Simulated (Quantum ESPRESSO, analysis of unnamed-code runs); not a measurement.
**Vibrations at H_O in MgO (Fm-3m) from displaced atoms (Quantum ESPRESSO)**

Aim: the highest vibrational modes at H_O in MgO (Fm-3m), charge +1, from forces under small displacements. Model: a cell of 32 host atoms with 1 O taken out and 1 H put in.

Program: Quantum ESPRESSO 7.5. Level of theory: Quantum ESPRESSO plane-wave DFT, PBEsol, GBRV 1.5 PBEsol potentials; relaxation and finite-displacement force constants of a defect supercell. Results are calculated unless marked as measured.

## Step 1: The starting structure

The cell holds 32 atoms: 16 Mg, 15 O and 1 H. Cell: a = 7.300 Å, b = 7.300 Å, c = 7.300 Å, α = 109.5°, β = 109.5°, γ = 109.5°. It derives from MgO. Nearest the centre at fractional (0.500, 0.500, 0.500): H27 at 0.02 Å, Mg12 at 2.10 Å, Mg15 at 2.11 Å, Mg16 at 2.11 Å, Mg6 at 2.11 Å, Mg10 at 2.12 Å, Mg7 at 2.13 Å, O24 at 2.97 Å. The cell carries charge +1.

The host's cell was relaxed beforehand at this level; the supercell's shortest repeat is 7.3 Å, and it is sampled at the zone centre.

## Step 2: Relaxation

Harmonic modes want a structure without forces; the start is slightly displaced and has no symmetry.

Input file pw.in:

```
&CONTROL
  calculation = 'relax'
  prefix = 'pwscf'
  outdir = './tmp'
  pseudo_dir = './pseudo'
  tprnfor = .true.
  disk_io = 'low'
  nstep = 90
  forc_conv_thr = 0.00047
  etot_conv_thr = 0.0001
/
&SYSTEM
  ibrav = 0
  nat = 32
  ntyp = 3
  ecutwfc = 45
  ecutrho = 360
  nbnd = 133
  occupations = 'smearing'
  smearing = 'fd'
  degauss = 0.00073499
  tot_charge = 1
  nosym = .true.
/
&ELECTRONS
  conv_thr = 3d-08
  electron_maxstep = 100
  mixing_beta = 0.5
/
&IONS
  ion_dynamics = 'bfgs'
/
ATOMIC_SPECIES
Mg    24.3050 mg_pbesol_v1.4.uspp.F.UPF
O     15.9990 o_pbesol_v1.2.uspp.F.UPF
H      1.0080 h_pbesol_v1.4.uspp.F.UPF
CELL_PARAMETERS angstrom
  -4.2148802397    4.2148802397    4.2148802397
   4.2148802397   -4.2148802397    4.2148802397
   4.2148802397    4.2148802397   -4.2148802397
ATOMIC_POSITIONS crystal
Mg     0.0000437872   -0.0004856147    0.0005337797
Mg    -0.0025735915    0.2466507262    0.7476062262
Mg     0.0015089552    0.4992311829    0.5024918125
Mg     0.0015066781    0.7495309691    0.2497675506
Mg     0.2482922649    0.0001355242    0.7485318910
Mg     0.2467938052    0.2504229434    0.4988453207
Mg     0.2444281819    0.4933397435    0.2443223289
Mg     0.2482273836    0.7500643670   -0.0026736304
Mg     0.4951890258   -0.0041994229    0.4999462977
Mg     0.5001153201    0.2492430676    0.2489551414
Mg     0.4974086944    0.4955360745   -0.0035728578
Mg     0.5004508383    0.7471238117    0.7504485205
Mg     0.7505352277   -0.0010963339    0.2515158227
Mg     0.7503100549    0.2499147304   -0.0000022026
Mg     0.7525533887    0.5002380274    0.7479556081
Mg     0.7517415739    0.7474593751    0.4987761894
O      0.0049159337    0.0002149337    0.5024181224
O      0.0011587621    0.2488921406    0.2479985683
O      0.0010968158    0.4995457176    0.0008792566
O      0.0013574413    0.7499850268    0.7537470284
O      0.2494020486    0.0005879296    0.2495370527
O      0.2486200719    0.2475383811   -0.0031433208
O      0.2496827209    0.4992441708    0.7536370889
O      0.2476057747    0.7450406738    0.4997371118
O      0.5020636317    0.0014125759   -0.0009972824
O      0.4987619055    0.2505708846    0.7506444854
H      0.5019493516    0.4987931679    0.5022657832
O      0.5004125004    0.7492447279    0.2500870286
O      0.7479971164   -0.0003715509    0.7476665683
O      0.7532371316    0.2503727993    0.5012857066
O      0.7505845566    0.4993522713    0.2511463625
O      0.7510284684    0.7529102405    0.0018625561
K_POINTS gamma
```

Run with:

```bash
$ OMP_NUM_THREADS=1 mpirun -n 4 pw.x -in pw.in > pw.out
```

Output:

```text
[shortened: banners, details of potentials and solvers, and blank lines are left out]
     gamma-point specific algorithms are used
     bravais-lattice index     =            0
     lattice parameter (alat)  =      13.7957  a.u.
     unit-cell volume          =    2021.2141 (a.u.)^3
     number of atoms/cell      =           32
     number of atomic types    =            3
     number of electrons       =       250.00
     number of Kohn-Sham states=          133
     kinetic-energy cutoff     =      45.0000  Ry
     charge density cutoff     =     360.0000  Ry
     scf convergence threshold =      3.0E-08
     mixing beta               =       0.5000
     number of iterations used =            8  plain     mixing
     energy convergence thresh.=      1.0E-04
     force convergence thresh. =      4.7E-04
     Exchange-correlation= SLA  PW   PSX  PSC
                           (   1   4  10   8   0   0   0)
     nstep                     =           90
     crystal axes: (cart. coord. in units of alat)
               a(1) = (  -0.577350   0.577350   0.577350 )
               a(2) = (   0.577350  -0.577350   0.577350 )
               a(3) = (   0.577350   0.577350  -0.577350 )
     PseudoPot. # 1 for Mg read from file:
     mg_pbesol_v1.4.uspp.F.UPF
     Pseudo is Ultrasoft, Zval = 10.0
[...]
PseudoPot. # 2 for O  read from file:
     o_pbesol_v1.2.uspp.F.UPF
     Pseudo is Ultrasoft + core correction, Zval =  6.0
[...]
PseudoPot. # 3 for H  read from file:
     h_pbesol_v1.4.uspp.F.UPF
     Pseudo is Ultrasoft, Zval =  1.0
     atomic species   valence    mass     pseudopotential
     Mg               10.00    24.30500     Mg( 1.00)
     O                 6.00    15.99900     O ( 1.00)
     H                 1.00     1.00800     H ( 1.00)
     No symmetry found
     site n.     atom                  positions (alat units)
         1        Mg     tau(   1) = (   0.0000025   0.0006138  -0.0005633  )
         2        Mg     tau(   2) = (   0.5755204   0.2877409  -0.2907127  )
         3        Mg     tau(   3) = (   0.5774738   0.0027537  -0.0010113  )
         4        Mg     tau(   4) = (   0.5760754  -0.2876687   0.2894084  )
[...]
number of k points=     1  Fermi-Dirac smearing, width (Ry)=  0.0007
                       cart. coord. in units 2pi/alat
        k(    1) = (   0.0000000   0.0000000   0.0000000), wk =   2.0000000
     Dense  grid:   116633 G-vectors     FFT dimensions: (  90,  90,  90)
     Smooth grid:    41236 G-vectors     FFT dimensions: (  60,  60,  60)
     Check: negative core charge=   -0.000002
     starting charge     246.1963, renormalised to     250.0000
     Self-consistent Calculation
     iteration #  1     ecut=    45.00 Ry     beta= 0.50
     total energy              =   -2489.29439168 Ry
     estimated scf accuracy    <       5.66475568 Ry
     iteration #  2     ecut=    45.00 Ry     beta= 0.50
     total energy              =   -2490.90803874 Ry
     estimated scf accuracy    <       1.24612192 Ry
     iteration #  3     ecut=    45.00 Ry     beta= 0.50
     total energy              =   -2491.06549263 Ry
     estimated scf accuracy    <       0.06499408 Ry
[...]
estimated scf accuracy    <       0.00002130 Ry
     iteration #  8     ecut=    45.00 Ry     beta= 0.50
     total energy              =   -2491.07185749 Ry
     estimated scf accuracy    <       0.00000327 Ry
     iteration #  9     ecut=    45.00 Ry     beta= 0.50
     total energy              =   -2491.07185760 Ry
     estimated scf accuracy    <       0.00000040 Ry
     iteration # 10     ecut=    45.00 Ry     beta= 0.50
     End of self-consistent calculation
          k = 0.0000 0.0000 0.0000 (  5093 PWs)   bands (ev):
   -64.7782 -64.7725 -64.7637 -64.7527 -64.7384 -64.6956 -64.2275 -64.2131
   -64.1711 -64.1638 -64.1524 -64.1490 -64.1250 -64.1100 -64.1080 -64.1070
   -31.8137 -31.7966 -31.7875 -31.7785 -31.7610 -31.7400 -31.7378 -31.7319
   -31.7290 -31.7213 -31.7178 -31.7158 -31.7103 -31.7067 -31.6927 -31.6925
[...]
the Fermi energy is    11.8937 ev
!    total energy              =   -2491.07185770 Ry
     estimated scf accuracy    <       0.00000002 Ry
     smearing contrib. (-TS)   =       0.00000000 Ry
     internal energy E=F+TS    =   -2491.07185770 Ry
     The total energy is F=E-TS. E is the sum of the following terms:
     one-electron contribution =   -1418.64945911 Ry
     hartree contribution      =     777.60975102 Ry
     xc contribution           =    -377.86451637 Ry
     ewald contribution        =   -1472.16763324 Ry
     convergence has been achieved in  10 iterations
     Forces acting on atoms (cartesian axes, Ry/au):
     atom    1 type  1   force =    -0.00104208   -0.00375452   -0.00075917
     atom    2 type  1   force =     0.00397864    0.00332708    0.00042270
     atom    3 type  1   force =    -0.00279417   -0.00529113    0.00234709
     atom    4 type  1   force =     0.00003861   -0.00258011   -0.00403505
[...]
Total force =     0.187831     Total SCF correction =     0.000178
     BFGS Geometry Optimization
     Energy error            =      3.5E-02 Ry
     Gradient error          =      6.7E-02 Ry/Bohr
     number of scf cycles    =   1
     number of bfgs steps    =   0
     energy             new  =   -2491.0718576972 Ry
     new trust radius        =       0.0668473786 bohr
     new conv_thr            =       0.0000000300 Ry
ATOMIC_POSITIONS (crystal)
Mg              -0.0002395595       -0.0005986880        0.0002326735
Mg              -0.0023381994        0.2469270198        0.7480648419
Mg               0.0013241433        0.4992031177        0.5019842589
Mg               0.0010914124        0.7492800929        0.2496080085
[...]
Check: negative core charge=   -0.000002
     Self-consistent Calculation
[...]
k = 0.0000 0.0000 0.0000 (  5093 PWs)   bands (ev):
[...]
the Fermi energy is    11.7658 ev
!    total energy              =   -2491.11511792 Ry
[...]
convergence has been achieved in   6 iterations
     Forces acting on atoms (cartesian axes, Ry/au):
[...]
Total force =     0.000868     Total SCF correction =     0.000012
[...]
number of scf cycles    =  11
     number of bfgs steps    =  10
     energy             old  =   -2491.1151146154 Ry
     energy             new  =   -2491.1151179185 Ry
     CASE: energy            _new < energy            _old
     new trust radius        =       0.0011038121 bohr
[...]
ATOMIC_POSITIONS (crystal)
[...]
Self-consistent Calculation
     iteration #  1     ecut=    45.00 Ry     beta= 0.50
     total energy              =   -2491.11511879 Ry
     estimated scf accuracy    <       0.00000033 Ry
     iteration #  2     ecut=    45.00 Ry     beta= 0.50
     total energy              =   -2491.11511885 Ry
     estimated scf accuracy    <       0.00000002 Ry
     iteration #  3     ecut=    45.00 Ry     beta= 0.50
     total energy              =   -2491.11511885 Ry
     estimated scf accuracy    <          3.3E-09 Ry
     iteration #  4     ecut=    45.00 Ry     beta= 0.50
     total energy              =   -2491.11511885 Ry
     estimated scf accuracy    <          4.5E-10 Ry
     iteration #  5     ecut=    45.00 Ry     beta= 0.50
     End of self-consistent calculation
          k = 0.0000 0.0000 0.0000 (  5093 PWs)   bands (ev):
   -64.4547 -64.4528 -64.4527 -64.4524 -64.4518 -64.4515 -64.4001 -64.3976
   -64.3974 -64.3972 -64.3959 -64.3957 -64.1739 -64.1736 -64.1727 -64.1725
   -31.4882 -31.4771 -31.4768 -31.4760 -31.4758 -31.4757 -31.4330 -31.4330
   -31.4329 -31.4259 -31.4258 -31.4257 -31.4178 -31.4177 -31.4176 -31.4118
[...]
the Fermi energy is    11.7645 ev
!    total energy              =   -2491.11511885 Ry
     estimated scf accuracy    <          4.5E-11 Ry
     smearing contrib. (-TS)   =       0.00000000 Ry
     internal energy E=F+TS    =   -2491.11511885 Ry
     The total energy is F=E-TS. E is the sum of the following terms:
     one-electron contribution =   -1427.82299302 Ry
     hartree contribution      =     782.09293319 Ry
     xc contribution           =    -377.94017427 Ry
     ewald contribution        =   -1467.44488476 Ry
     convergence has been achieved in   5 iterations
     Forces acting on atoms (cartesian axes, Ry/au):
     atom    1 type  1   force =    -0.00003948   -0.00008423   -0.00004548
     atom    2 type  1   force =    -0.00001153   -0.00000652   -0.00007110
     atom    3 type  1   force =     0.00004047    0.00000950   -0.00004642
     atom    4 type  1   force =    -0.00001833   -0.00000967    0.00000754
[...]
Total force =     0.000735     Total SCF correction =     0.000018
     Energy error            =      9.3E-07 Ry
     Gradient error          =      4.5E-04 Ry/Bohr
     bfgs converged in  12 scf cycles and  11 bfgs steps
     (criteria: energy <  1.0E-04 Ry, force <  4.7E-04 Ry/Bohr)
     End of BFGS Geometry Optimization
     Final energy             =   -2491.1151188480 Ry
Begin final coordinates
ATOMIC_POSITIONS (crystal)
Mg              -0.0000787951       -0.0010202031       -0.0002256279
Mg              -0.0001151385        0.2489750563        0.7497313019
Mg              -0.0001072197        0.4989580322        0.4997226351
Mg              -0.0001443991        0.7489545755        0.2497469039
[...]
End final coordinates
   JOB DONE.
```

Wall time 2.2 min (4 MPI ranks of Arm Neoverse N1, shared host); peak memory 0.75 GiB; 8.9 min of CPU time.

Step by step:

```csv
step,energy less that of the first step (eV)
0,0.0000
1,-0.3790
2,-0.5642
3,-0.5800
4,-0.5833
5,-0.5860
6,-0.5880
7,-0.5883
8,-0.5884
9,-0.5885
10,-0.5886
11,-0.5886
```

The atoms that moved most (Å):

```csv
atom,dx,dy,dz,length
Mg12,0.091,-0.013,0.008,0.093
Mg15,0.013,0.085,-0.024,0.090
Mg6,-0.016,0.023,-0.081,0.086
Mg10,-0.081,0.004,-0.006,0.081
Mg16,0.018,-0.010,0.078,0.081
Mg7,0.024,-0.062,0.024,0.071
O23,-0.038,-0.015,0.036,0.054
O32,-0.040,-0.017,-0.013,0.045
```

The relaxed structure:

```
CELL_PARAMETERS angstrom
-4.21488 4.21488 4.21488
4.21488 -4.21488 4.21488
4.21488 4.21488 -4.21488
ATOMIC_POSITIONS crystal
Mg 0.99992 0.99898 0.99977
Mg 0.99988 0.24898 0.74973
Mg 0.99989 0.49896 0.49972
Mg 0.99986 0.74895 0.24975
Mg 0.24987 0.99897 0.74975
Mg 0.23994 0.23897 0.49977
Mg 0.23984 0.49893 0.23975
Mg 0.24981 0.74892 0.99970
Mg 0.49992 0.99893 0.49973
Mg 0.49988 0.23898 0.23980
Mg 0.49982 0.49894 0.99974
Mg 0.49988 0.75894 0.75973
Mg 0.74991 0.99896 0.24970
Mg 0.74984 0.24896 0.99972
Mg 0.75980 0.49895 0.75967
Mg 0.75982 0.75891 0.49976
O 0.99989 0.99899 0.49976
O 0.00456 0.25131 0.25207
O 0.99984 0.49893 0.99971
O 0.99527 0.74662 0.74741
O 0.25214 0.00354 0.25202
O 0.25219 0.25128 0.00440
O 0.25218 0.49895 0.74740
O 0.25219 0.74667 0.49972
O 0.49987 0.99897 0.99978
O 0.49983 0.25121 0.74747
H 0.50031 0.49890 0.50017
O 0.49987 0.74662 0.25206
O 0.74759 0.99434 0.74747
O 0.74762 0.25126 0.49977
O 0.74757 0.49896 0.25208
O 0.74758 0.74668 0.99515
```

First to last step the energy falls by 0.589 eV; the largest move, 0.09 Å, is that of Mg12.

## Step 3: Displaced atoms

Forces at +u and −u give one row of force constants by a central difference; the threshold is tighter, since small differences of forces are read.

7 atoms, the light atom and those nearest to it (Mg6, Mg7, Mg10, Mg12, Mg15, Mg16 and H27) are moved by ±0.015 Å along x, y and z, one at a time: 42 runs. The first:

Input file pw.in:

```
&CONTROL
  calculation = 'scf'
  prefix = 'pwscf'
  outdir = './tmp'
  pseudo_dir = './pseudo'
  tprnfor = .true.
  disk_io = 'low'
/
&SYSTEM
  ibrav = 0
  nat = 32
  ntyp = 3
  ecutwfc = 45
  ecutrho = 360
  nbnd = 133
  occupations = 'smearing'
  smearing = 'fd'
  degauss = 0.00073499
  tot_charge = 1
  nosym = .true.
/
&ELECTRONS
  conv_thr = 6d-10
  electron_maxstep = 100
  mixing_beta = 0.5
  startingpot = 'file'
  startingwfc = 'file'
/
ATOMIC_SPECIES
Mg    24.3050 mg_pbesol_v1.4.uspp.F.UPF
O     15.9990 o_pbesol_v1.2.uspp.F.UPF
H      1.0080 h_pbesol_v1.4.uspp.F.UPF
CELL_PARAMETERS angstrom
  -4.2148802397    4.2148802397    4.2148802397
   4.2148802397   -4.2148802397    4.2148802397
   4.2148802397    4.2148802397   -4.2148802397
ATOMIC_POSITIONS crystal
Mg    -0.0000787951   -0.0010202031   -0.0002256279
Mg    -0.0001151385    0.2489750563    0.7497313019
[... 3 atom lines left out ...]
Mg     0.2399409199    0.2407466607    0.5015478693
Mg     0.2398398344    0.4989305606    0.2397475292
[... 4 atom lines left out ...]
Mg     0.4998798937    0.7589368826    0.7597301426
[... 2 atom lines left out ...]
Mg     0.7597968100    0.4989546666    0.7596654176
Mg     0.7598172538    0.7589061766    0.4997555052
[... 10 atom lines left out ...]
H      0.5003096970    0.4989045372    0.5001677865
[... 4 atom lines left out ...]
O      0.7475849025    0.7466752428   -0.0048468544
K_POINTS gamma
```

Output:

```text
[shortened: banners, details of potentials and solvers, and blank lines are left out]
[banner, memory and clock lines left out]
     gamma-point specific algorithms are used
     bravais-lattice index     =            0
     lattice parameter (alat)  =      13.7957  a.u.
     unit-cell volume          =    2021.2141 (a.u.)^3
     number of atoms/cell      =           32
     number of atomic types    =            3
     number of electrons       =       250.00
     number of Kohn-Sham states=          133
     kinetic-energy cutoff     =      45.0000  Ry
     charge density cutoff     =     360.0000  Ry
     scf convergence threshold =      6.0E-10
     mixing beta               =       0.5000
     number of iterations used =            8  plain     mixing
     Exchange-correlation= SLA  PW   PSX  PSC
                           (   1   4  10   8   0   0   0)
     crystal axes: (cart. coord. in units of alat)
               a(1) = (  -0.577350   0.577350   0.577350 )
[...]
The initial density is read from file :
     ./tmp/pwscf.save/charge-density
     Self-consistent Calculation
     iteration #  1     ecut=    45.00 Ry     beta= 0.50
[...]
total energy              =   -2491.11370928 Ry
     estimated scf accuracy    <       0.11756404 Ry
     iteration #  2     ecut=    45.00 Ry     beta= 0.50
[...]
total energy              =   -2491.11502495 Ry
     estimated scf accuracy    <          1.0E-09 Ry
     iteration # 10     ecut=    45.00 Ry     beta= 0.50
[...]
k = 0.0000 0.0000 0.0000 (  5093 PWs)   bands (ev):
   -64.4590 -64.4537 -64.4526 -64.4524 -64.4515 -64.4467 -64.4041 -64.3987
[...]
the Fermi energy is    11.7620 ev
!    total energy              =   -2491.11502495 Ry
     estimated scf accuracy    <          5.6E-10 Ry
[...]
convergence has been achieved in  10 iterations
     Forces acting on atoms (cartesian axes, Ry/au):
     atom    1 type  1   force =     0.00032241    0.00080922   -0.00006694
[...]
Total force =     0.007613     Total SCF correction =     0.000041
```

Wall time 17 s (4 MPI ranks); peak memory 0.51 GiB; 68 s of CPU time.

Force on H27 when it is itself moved (eV/Å):

```csv
move,Fx,Fy,Fz
−x,0.0511,-0.0117,0.0002
+x,-0.0494,-0.0117,0.0002
−y,0.0008,0.0386,0.0002
+y,0.0008,-0.0620,0.0002
−z,0.0008,-0.0117,0.0504
+z,0.0008,-0.0117,-0.0501
```

The 42 runs took 12 min together.

## Step 4: The modes

The force constants among the moved atoms are symmetrised, corrected on the diagonal by the sum over all atoms, weighted by the masses and diagonalised.

Frequencies (cm⁻¹): 314, 314, 314, 322, 322, 322, 348, 348, 354, 354, 354, 368, 369, 369, 397, 398, 398, 443, 952, 952, 952.

The highest, neighbours within 1.3 cm⁻¹ together:

```csv
mode (cm⁻¹),modes,mostly on,share
952,3,H27,1.00
443,1,6 Mg atoms,1.00
398,3,6 Mg atoms,1.00
368,3,6 Mg atoms,1.00
```

With one mass changed (modes that lie mostly on that atom and can be followed):

```csv
atom,new mass (u),mode (cm⁻¹),with the new mass (cm⁻¹),old over new
H27,2.014,952,675,1.410
H27,2.014,952,675,1.410
H27,2.014,952,675,1.410
```

## Step 5: Results

- atoms displaced: 7
- highest modes: 952 (3 modes), 443, 398 (3 modes), 368 (3 modes) cm⁻¹
- highest mode lies on: H27, share 1.00

The highest mode lies at 952 cm⁻¹, with a share of 1.00 on H27. In the relaxed cell the nearest neighbours of H27 are Mg15 at 2.19 Å, Mg10 at 2.19 Å and Mg6 at 2.19 Å. A mass of 2.01 u on H27 moves the 952 cm⁻¹ mode to 675 cm⁻¹, a ratio of 1.410 against 1.414 for the atom alone on a fixed wall. The host's spectrum isn't part of this session; modes inside it are discrete here only because the other atoms are held. The runs told in this session's steps took 14 min of wall time together, on 4 MPI ranks. Limits: harmonic modes at zero temperature, one cell at the zone centre, and PBEsol's own bond lengths, which move frequencies by a few per cent; hydrogen in a bridge or a short hydrogen bond is strongly anharmonic, and modes on the outer displaced atoms depend on the cut.

[Logs are printed without paths, hosts, clocks, repeated set-up lines and the standing remarks that a program may print on its own settings, such as how far it seeks lower states.]

[Hosts, paths, dates, database ids (printed as entryN), source tags and the programs' standing remarks are cut or masked in the printed files.]
